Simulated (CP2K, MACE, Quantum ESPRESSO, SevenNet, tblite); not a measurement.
# Bulk modulus two ways: BPO4 (I-4) (96 atoms), SevenNet 0

The cell holds 96 atoms (16 B, 16 P and 64 O). Recipe: BPO4, space group I-4, structure from the Crystallography Open Database, 2 x 2 x 2 conventional cells; every coordinate displaced by a Gaussian of 0.01 Å. Then the atoms were relaxed with SevenNet 0 in the fixed cell.

Calculated with SevenNet 0: SevenNet 0, trained on PBE(+U) plane-wave data, no dispersion term. The cell is scaled evenly by ±3 % in volume, with fractional positions held.

| volume (Å³/atom) | energy less the middle row's (meV/atom) | pressure (GPa) |
| --- | --- | --- |
| 10.072 | 12.885 | 10.204 |
| 10.384 | 0.000 | 3.252 |
| 10.695 | -0.434 | -2.659 |

The database entry behind the starting cell is an old determination (1934), so it need not match the best structure at ambient conditions.

Task: Find the bulk modulus at the middle volume from the pressures and from the energies, and check the printed pressure against the slope of the energy (1 meV/Å³ = 0.16022 GPa).

**Working.**

The step is h = 0.3115 Å³. From pressures: B = −V dP/dV = 10.384 × (10.204 − (-2.659)) / (2 × 0.3115) = 214 GPa.

From energies: B = V d²E/dV² = 10.384 × (12.885 + (-0.434)) / 0.3115² = 1332 meV/Å³ = 213 GPa.

Slope: P = −dE/dV = −(-0.434 − (12.885)) / (2 × 0.3115) = 21.4 meV/Å³ = 3.43 GPa, against 3.25 GPa printed.

The two moduli agree within 0 %.

A central difference over ±3 % overstates P by about B(1 + B′)(0.03)²/6, some 0.16 GPa for B′ = 4.

Limits: three points, a static cell at zero temperature, the cell shape held; the modulus is that at 3.3 GPa, not at zero pressure.

Measured cost of this study's runs, whether or not they are used above (SevenNet, BPO4, 96 atoms), on shared hosts:

| run | hardware | runs | wall time |
| --- | --- | --- | --- |
| relaxation | 4 threads of Arm Neoverse V1 | 1 | 21 s |
| single point | 1 thread of Arm Neoverse V1 | 3 | 9.2 to 9.9 s each |

[Hosts, paths, dates, database ids (printed as entryN), source tags and the programs' standing remarks are cut or masked in the printed files.]

[This study's Quantum ESPRESSO runs used version 7.5.]
